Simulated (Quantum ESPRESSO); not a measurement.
# Zr (Zirconium): phonons by level of theory, part 3 of 4

Wanted: the same phonon run on Zr (Zirconium) at several levels.

Quantum ESPRESSO 7.5; DFT LDA, scalar-relativistic, plane waves, PseudoDojo norm-conserving pseudopotentials.

So far. Step 9 (Zone-centre response, PBE, PseudoDojo NC): The acoustic modes at Γ come out as far as 0.6 cm⁻¹ from zero, where they should vanish, a small numerical error. Step 10 (Zone-centre analysis, PBE, PseudoDojo NC): With PBE and PseudoDojo NC the highest optical mode lies at 152 cm⁻¹, -10.4 % from the first level, in a cell 7.3 % larger.

**11. Check by a frozen phonon, PBE, PseudoDojo NC**

Level of this step: DFT PBE, scalar-relativistic, plane waves, PseudoDojo norm-conserving pseudopotentials (Quantum ESPRESSO).

The atoms are moved along one mode, by 0.015 Å at most in any Cartesian component, and the restoring forces give its frequency without the response code: a check of the response kernel of this functional.

The input, frozen.in:

```
&CONTROL
  calculation = 'scf'
  prefix      = 'x'
  outdir      = './tmp'
  pseudo_dir  = './pseudo'
  tprnfor     = .true.
/
&SYSTEM
  ibrav       = 4
  celldm(1)   = 6.11143826
  celldm(3)   = 1.5976105
  nat         = 2
  ntyp        = 1
  ecutwfc     = 66.0
  occupations = 'smearing'
  smearing    = 'mv'
  degauss     = 0.02
/
&ELECTRONS
  conv_thr         = 1.0d-11
  mixing_beta      = 0.7
  electron_maxstep = 100
/
ATOMIC_SPECIES
 Zr     91.2240  Zr.upf
ATOMIC_POSITIONS crystal
 Zr     0.333333333   0.666666667   0.252903192
 Zr     0.666666667   0.333333333   0.747096808
K_POINTS automatic
 15 15 8 0 0 0
```

Command:

```sh
$ OMP_NUM_THREADS=1 mpirun -n 4 pw.x -nk 4 -in frozen.in > frozen.out
```

Log:

```text
[banner, memory and clock lines left out]
Program PWSCF v.7.5

     G-vector sticks info

     bravais-lattice index     =            4
     lattice parameter (alat)  =       6.1114  a.u.
     unit-cell volume          =     315.8143 (a.u.)^3
     number of atoms/cell      =            2
     number of atomic types    =            1
     number of electrons       =        24.00
     number of Kohn-Sham states=           16
     kinetic-energy cutoff     =      66.0000  Ry
     charge density cutoff     =     264.0000  Ry
     scf convergence threshold =      1.0E-11
     mixing beta               =       0.7000
     number of iterations used =            8  plain     mixing
     Exchange-correlation= PBE
                           (   1   4   3   4   0   0   0)

     celldm(1)=   6.111438  celldm(2)=   0.000000  celldm(3)=   1.597611
     celldm(4)=   0.000000  celldm(5)=   0.000000  celldm(6)=   0.000000

     crystal axes: (cart. coord. in units of alat)
               a(1) = (   1.000000   0.000000   0.000000 )
               a(2) = (  -0.500000   0.866025   0.000000 )
               a(3) = (   0.000000   0.000000   1.597611 )

     reciprocal axes: (cart. coord. in units 2 pi/alat)
               b(1) = (  1.000000  0.577350 -0.000000 )
               b(2) = (  0.000000  1.154701  0.000000 )
               b(3) = (  0.000000 -0.000000  0.625935 )

     PseudoPot. # 1 for Zr read from file:
     ./pseudo/Zr.upf
     Pseudo is Norm-conserving + core correction, Zval = 12.0
     Using radial grid of 1622 points,  6 beta functions with:
                l(1) =   0
                l(2) =   0
                l(3) =   1
                l(4) =   1
                l(5) =   2
                l(6) =   2

     atomic species   valence    mass     pseudopotential
     Zr               12.00    91.22400     Zr( 1.00)

     12 Sym. Ops., with inversion, found

   Cartesian axes

     site n.     atom                  positions (alat units)
         1        Zr     tau(   1) = (  -0.0000000   0.5773503   0.4040408  )
         2        Zr     tau(   2) = (   0.5000000   0.2886751   1.1935697  )

     number of k points=   192  Marzari-Vanderbilt smearing, width (Ry)=  0.0200

     Number of k-points >= 100: set verbosity='high' to print them.

     Dense  grid:    22923 G-vectors     FFT dimensions: (  32,  32,  54)

     Initial potential from superposition of free atoms

     starting charge      23.9953, renormalised to      24.0000
     Starting wfcs are   20 randomized atomic wfcs

     per-process dynamical memory:    50.6 Mb

     Self-consistent Calculation

     iteration #  1     ecut=    66.00 Ry     beta= 0.70
     Davidson diagonalization with overlap
     ethr =  1.00E-02,  avg # of iterations =  2.6

     Threshold (ethr) on eigenvalues was too large:
     Diagonalizing with lowered threshold

     Davidson diagonalization with overlap
     ethr =  1.02E-04,  avg # of iterations =  4.3

     total energy              =    -202.47619672 Ry
     estimated scf accuracy    <       0.03761210 Ry

     iteration #  2     ecut=    66.00 Ry     beta= 0.70
     Davidson diagonalization with overlap
     ethr =  1.57E-04,  avg # of iterations =  2.0

     total energy              =    -202.48251200 Ry
     estimated scf accuracy    <       0.00316974 Ry

     iteration #  3     ecut=    66.00 Ry     beta= 0.70
     Davidson diagonalization with overlap
     ethr =  1.32E-05,  avg # of iterations =  2.3

     total energy              =    -202.48297441 Ry
     estimated scf accuracy    <       0.00310953 Ry

     iteration #  4     ecut=    66.00 Ry     beta= 0.70
     Davidson diagonalization with overlap
     ethr =  1.30E-05,  avg # of iterations =  2.0

     total energy              =    -202.48361921 Ry
     estimated scf accuracy    <       0.00006827 Ry

     iteration #  5     ecut=    66.00 Ry     beta= 0.70
     Davidson diagonalization with overlap
     ethr =  2.84E-07,  avg # of iterations =  3.1

     total energy              =    -202.48363035 Ry
     estimated scf accuracy    <       0.00000502 Ry

     iteration #  6     ecut=    66.00 Ry     beta= 0.70
     Davidson diagonalization with overlap
     ethr =  2.09E-08,  avg # of iterations =  3.7

     total energy              =    -202.48363179 Ry
     estimated scf accuracy    <       0.00000006 Ry

     iteration #  7     ecut=    66.00 Ry     beta= 0.70
     Davidson diagonalization with overlap
     ethr =  2.33E-10,  avg # of iterations =  5.4

     total energy              =    -202.48363185 Ry
     estimated scf accuracy    <       0.00000002 Ry

     iteration #  8     ecut=    66.00 Ry     beta= 0.70
     Davidson diagonalization with overlap
     ethr =  7.89E-11,  avg # of iterations =  2.1

     total energy              =    -202.48363186 Ry
     estimated scf accuracy    <          3.8E-10 Ry

     iteration #  9     ecut=    66.00 Ry     beta= 0.70
     Davidson diagonalization with overlap
     ethr =  1.60E-12,  avg # of iterations =  4.6

     total energy              =    -202.48363186 Ry
     estimated scf accuracy    <          1.4E-10 Ry

     iteration # 10     ecut=    66.00 Ry     beta= 0.70
     Davidson diagonalization with overlap
     ethr =  5.98E-13,  avg # of iterations =  2.1

     End of self-consistent calculation

     Number of k-points >= 100: set verbosity='high' to print the bands.

     the Fermi energy is    14.0185 ev

!    total energy              =    -202.48363186 Ry
     estimated scf accuracy    <          2.1E-12 Ry
     smearing contrib. (-TS)   =       0.00007053 Ry
     internal energy E=F+TS    =    -202.48370239 Ry

     The total energy is F=E-TS. E is the sum of the following terms:
     one-electron contribution =     -36.07634745 Ry
     hartree contribution      =      27.50388851 Ry
     xc contribution           =     -40.04804505 Ry
     ewald contribution        =    -153.86319840 Ry

     convergence has been achieved in  10 iterations

     Forces acting on atoms (cartesian axes, Ry/au):

     atom    1 type  1   force =     0.00000000    0.00000000   -0.00458730
     atom    2 type  1   force =     0.00000000    0.00000000    0.00458730

     Total force =     0.006487     Total SCF correction =     0.000010

     XML data file, charge density, pseudopotentials, collected wavefunctions
```

Elapsed: 32 s, on 4 MPI ranks of Arm Neoverse V1, shared host.

Read from the output:

```yaml
frequency_from_the_forces: 153.1 cm⁻¹
frequency_from_linear_response: 152.1 cm⁻¹
```

The forces give 153.1 cm⁻¹ against 152.1 cm⁻¹ from linear response after the sum rule.

**12. A frozen mode, PBE, PseudoDojo NC**

The atoms are moved along one mode, by 0.015 Å at most in any Cartesian component, and the restoring forces give its frequency without the response code: a check of the response kernel of this functional.

frozen.in: that of step 11 with these lines changed.

```diff
@@ -26,4 +26,4 @@
 ATOMIC_POSITIONS crystal
- Zr     0.333333333   0.666666667   0.252903192
- Zr     0.666666667   0.333333333   0.747096808
+ Zr     0.334798247   0.672022364   0.250000000
+ Zr     0.665201753   0.327977636   0.750000000
 K_POINTS automatic
```

Log:

```text
[banners, grids, parts of the stress and lines that vanish by symmetry left out]
[banner, memory and clock lines left out]
Program PWSCF v.7.5

[...]
kinetic-energy cutoff     =      66.0000  Ry
     charge density cutoff     =     264.0000  Ry
     scf convergence threshold =      1.0E-11
[...]
Exchange-correlation= PBE
                           (   1   4   3   4   0   0   0)
[...]
4 Sym. Ops., with inversion, found ( 2 have fractional translation)
[...]
number of k points=   565  Marzari-Vanderbilt smearing, width (Ry)=  0.0200
[...]
c_bands:  1 eigenvalues not converged
[...]
End of self-consistent calculation
[...]
the Fermi energy is    14.0170 ev
!    total energy              =    -202.48372454 Ry
[...]
convergence has been achieved in   8 iterations
[...]
atom    1 type  1   force =     0.00030624   -0.00120914    0.00000000
     atom    2 type  1   force =    -0.00030624    0.00120914    0.00000000
     Total force =     0.001764     Total SCF correction =     0.000000

     XML data file, charge density, pseudopotentials, collected wavefunctions
```

Run time: 81 s. Hardware: 4 MPI ranks.

Read from the output:

```yaml
frequency_from_the_forces: 78.5 cm⁻¹
frequency_from_linear_response: 78.3 cm⁻¹
```

The forces give 78.5 cm⁻¹ against 78.3 cm⁻¹ from linear response after the sum rule.

**13. Relaxing the cell and atoms, PBEsol, PseudoDojo NC**

The potential files change with the level, under the same file names as before.

This step: DFT PBEsol, scalar-relativistic, plane waves, PseudoDojo norm-conserving pseudopotentials (Quantum ESPRESSO 7.5).

The input, relax.in:

```
&CONTROL
  calculation   = 'vc-relax'
  prefix        = 'x'
  outdir        = './tmp'
  pseudo_dir    = './pseudo'
  tprnfor       = .true.
  tstress       = .true.
  forc_conv_thr = 2.0d-05
  etot_conv_thr = 1.0d-07
  nstep         = 40
/
&SYSTEM
  ibrav       = 4
  celldm(1)   = 5.94787789
  celldm(3)   = 1.61457605
  nat         = 2
  ntyp        = 1
  ecutwfc     = 79
  occupations = 'smearing'
  smearing    = 'mv'
  degauss     = 0.02
/
&ELECTRONS
  conv_thr         = 1.0d-11
  mixing_beta      = 0.7
  electron_maxstep = 100
/
&IONS
/
&CELL
  press_conv_thr = 0.2
/
ATOMIC_SPECIES
 Zr     91.2240  Zr.upf
ATOMIC_POSITIONS crystal
 Zr     0.333333333   0.666666667   0.250000000
 Zr     0.666666667   0.333333333   0.750000000
K_POINTS automatic
 15 15 8 0 0 0
```

Command:

```sh
$ OMP_NUM_THREADS=1 mpirun -n 4 pw.x -nk 4 -in relax.in > relax.out
```

Log:

```text
[banners, grids, parts of the stress and lines that vanish by symmetry left out]
[banner, memory and clock lines left out]
Program PWSCF v.7.5

[...]
kinetic-energy cutoff     =      79.0000  Ry
     charge density cutoff     =     316.0000  Ry
     scf convergence threshold =      1.0E-11
[...]
energy convergence thresh.=      1.0E-07
     force convergence thresh. =      2.0E-05
     press convergence thresh. =      2.0E-01
     Exchange-correlation= PBESOL
                           (   1   4  10   8   0   0   0)
[...]
24 Sym. Ops., with inversion, found (12 have fractional translation)
[...]
number of k points=   135  Marzari-Vanderbilt smearing, width (Ry)=  0.0200
[...]
c_bands:  1 eigenvalues not converged
[...]
End of self-consistent calculation
[...]
the Fermi energy is    15.0670 ev
[...]
(   1   4  10   8   0   0   0)
[...]
24 Sym. Ops., with inversion, found (12 have fractional translation)
[...]
number of k points=   135  Marzari-Vanderbilt smearing, width (Ry)=  0.0200
[...]
c_bands:  1 eigenvalues not converged
     c_bands:  1 eigenvalues not converged
[...]
c_bands:  1 eigenvalues not converged
     c_bands:  1 eigenvalues not converged
[...]
End of self-consistent calculation
[...]
the Fermi energy is    14.5480 ev
!    total energy              =    -202.38757279 Ry
[...]
convergence has been achieved in  10 iterations
[...]
atom    1 type  1   force =    -0.00000000    0.00000000   -0.00000000
     atom    2 type  1   force =     0.00000000   -0.00000000    0.00000000
     Total force =     0.000000     Total SCF correction =     0.000000
[...]
total   stress  (Ry/bohr**3)                   (kbar)     P=       -0.05
[...]
XML data file, charge density, pseudopotentials, collected wavefunctions
```

The job ended after 3.7 min (4 MPI ranks).

Relaxation path:

| step | energy less that of the first step (eV) | largest force (eV/Å) | pressure (GPa) | volume (Å³) |
| --- | --- | --- | --- | --- |
| 1 | 0.0000 | 0.0000 | 3.12 | 43.60 |
| 2 | -0.0099 | 0.0000 | 1.44 | 44.30 |
| 3 | -0.0129 | 0.0000 | 0.04 | 44.92 |
| 4 | -0.0129 | 0.0000 | -0.02 | 44.95 |
| 5 | -0.0130 | 0.0000 | -0.04 | 44.96 |
| 6 | -0.0130 | 0.0000 | -0.03 | 44.96 |
| 7 | -0.0131 | 0.0000 | -0.01 | 44.96 |
| 8 | -0.0131 | 0.0000 | 0.00 | 44.95 |
| 9 | -0.0132 | 0.0000 | -0.01 | 44.95 |

| conventional cell, symmetrised | before | after | change |
| --- | --- | --- | --- |
| a (Å) | 3.147 | 3.187 | +1.2 % |
| b (Å) | 3.147 | 3.187 | +1.2 % |
| c (Å) | 5.082 | 5.112 | +0.6 % |
| volume (Å³/atom) | 21.80 | 22.48 | +3.1 % |

Final coordinates:

```xyz
2
Lattice="3.1866 0.0000 0.0000 -1.5933 2.7597 0.0000 0.0000 0.0000 5.1117" Properties=species:S:1:pos:R:3 pbc="T T T"
Zr    0.0000    1.8398    1.2779
Zr    1.5933    0.9199    3.8338
```

Read from the output:

```yaml
volume_per_atom: 22.48 Å³
pressure: -0.004667 GPa
```

The volume changes by +3.1 % from the cell with which this run began.

**14. Self-consistent run for the response, PBEsol, PseudoDojo NC**

The input, scf.in:

```
&CONTROL
  calculation = 'scf'
  prefix      = 'x'
  outdir      = './tmp'
  pseudo_dir  = './pseudo'
  tprnfor     = .true.
  tstress     = .true.
/
&SYSTEM
  ibrav       = 4
  celldm(1)   = 6.02186913
  celldm(3)   = 1.60410842
  nat         = 2
  ntyp        = 1
  ecutwfc     = 66.0
  occupations = 'smearing'
  smearing    = 'mv'
  degauss     = 0.02
/
&ELECTRONS
  conv_thr         = 1.0d-12
  mixing_beta      = 0.7
  electron_maxstep = 100
/
ATOMIC_SPECIES
 Zr     91.2240  Zr.upf
ATOMIC_POSITIONS crystal
 Zr     0.333333333   0.666666667   0.250000000
 Zr     0.666666667   0.333333333   0.750000000
K_POINTS automatic
 15 15 8 0 0 0
```

Command:

```sh
$ OMP_NUM_THREADS=1 mpirun -n 4 pw.x -nk 4 -in scf.in > scf.out
```

Log:

```text
[banners, grids, parts of the stress and lines that vanish by symmetry left out]
[banner, memory and clock lines left out]
Program PWSCF v.7.5

[...]
kinetic-energy cutoff     =      66.0000  Ry
     charge density cutoff     =     264.0000  Ry
     scf convergence threshold =      1.0E-12
[...]
Exchange-correlation= PBESOL
                           (   1   4  10   8   0   0   0)
[...]
24 Sym. Ops., with inversion, found (12 have fractional translation)
[...]
number of k points=   135  Marzari-Vanderbilt smearing, width (Ry)=  0.0200
[...]
End of self-consistent calculation
[...]
the Fermi energy is    14.5480 ev
!    total energy              =    -202.38751985 Ry
[...]
convergence has been achieved in   9 iterations
[...]
atom    1 type  1   force =    -0.00000000    0.00000000    0.00000000
     atom    2 type  1   force =     0.00000000    0.00000000    0.00000000
     Total force =     0.000000     Total SCF correction =     0.000000
[...]
total   stress  (Ry/bohr**3)                   (kbar)     P=       -0.19
[...]
XML data file, charge density, pseudopotentials, collected wavefunctions
```

It took 21 s on 4 MPI ranks.

This step gave:

```yaml
pressure: -0.01867 GPa
```

**15. Zone-centre response, PBEsol, PseudoDojo NC**

It starts from a fresh copy of the ground state of step 14.

The input, ph.in:

```
phonons
&INPUTPH
  prefix       = 'x'
  outdir       = './tmp'
  fildyn       = 'g.dyn'
  tr2_ph       = 1.0d-18
  alpha_mix(1) = 0.4
  nmix_ph      = 8
/
0.000000000000 0.000000000000 0.000000000000
```

Command:

```sh
$ OMP_NUM_THREADS=1 mpirun -n 4 ph.x -nk 4 -in ph.in > ph.out
```

Log:

```text
[banners, grids, parts of the stress and lines that vanish by symmetry left out]
[banner, memory and clock lines left out]
Program PHONON v.7.5

[...]
Exchange-correlation= PBESOL
                           (   1   4  10   8   0   0   0)
[...]
kinetic-energy cut-off    =      66.0000  Ry
     charge density cut-off    =     264.0000  Ry
     convergence threshold     =      1.0E-18
[...]
Exchange-correlation= PBESOL
                           (   1   4  10   8   0   0   0)
[...]
q = (   0.0000000   0.0000000   0.0000000 )
     25 Sym.Ops. (with q -> -q+G )
     G cutoff =  242.4972  (  21973 G-vectors)     FFT grid: ( 32, 32, 50)
     number of k points=   135  Marzari-Vanderbilt smearing, width (Ry)=  0.0200
[...]
Mode symmetry, D_6h(6/mmm) point group:
[...]
Representation #   1 mode #   1
[...]
End of self-consistent calculation
     Convergence has been achieved
     Representation #   2 modes #   2   3
[...]
End of self-consistent calculation
     Convergence has been achieved
     Representation #   3 mode #   4
[...]
End of self-consistent calculation
     Convergence has been achieved
     Representation #   4 modes #   5   6
[...]
End of self-consistent calculation
     Convergence has been achieved
[...]
q = (    0.000000000   0.000000000   0.000000000 )
[...]
freq (    1) =       0.010920 [THz] =       0.364242 [cm-1]
     freq (    2) =       0.020712 [THz] =       0.690867 [cm-1]
     freq (    3) =       0.020712 [THz] =       0.690867 [cm-1]
     freq (    4) =       2.150390 [THz] =      71.729292 [cm-1]
     freq (    5) =       2.150390 [THz] =      71.729292 [cm-1]
     freq (    6) =       4.874911 [THz] =     162.609512 [cm-1]
[...]
Mode symmetry, D_6h(6/mmm) point group:
     freq (   1-   1) =          0.4  [cm-1]   --> A_2u            I
     freq (   2-   3) =          0.7  [cm-1]   --> E_1u            I
     freq (   4-   5) =         71.7  [cm-1]   --> E_2g            R
     freq (   6-   6) =        162.6  [cm-1]   --> B_1g
```

Elapsed: 5.2 min, on 4 MPI ranks.

Read from the output:

```
largest acoustic frequency at the zone centre before the sum rule : 0.69 cm⁻¹
highest optical zone-centre mode (no LO-TO term)                  : 162.6 cm⁻¹
lowest optical zone-centre mode                                   : 71.73 cm⁻¹
```

The acoustic modes at Γ come out as far as 0.7 cm⁻¹ from zero, where they should vanish, a small numerical error.

(Part 3 of 4 ends here.)

[Host names and launcher messages were left out of these logs when they were recorded.]

[Logs are printed without paths, hosts, clocks, repeated set-up lines and the standing remarks that a program may print on its own settings, such as how far it seeks lower states.]

[Hosts, paths, dates, database ids (printed as entryN), source tags and the programs' standing remarks are cut or masked in the printed files.]
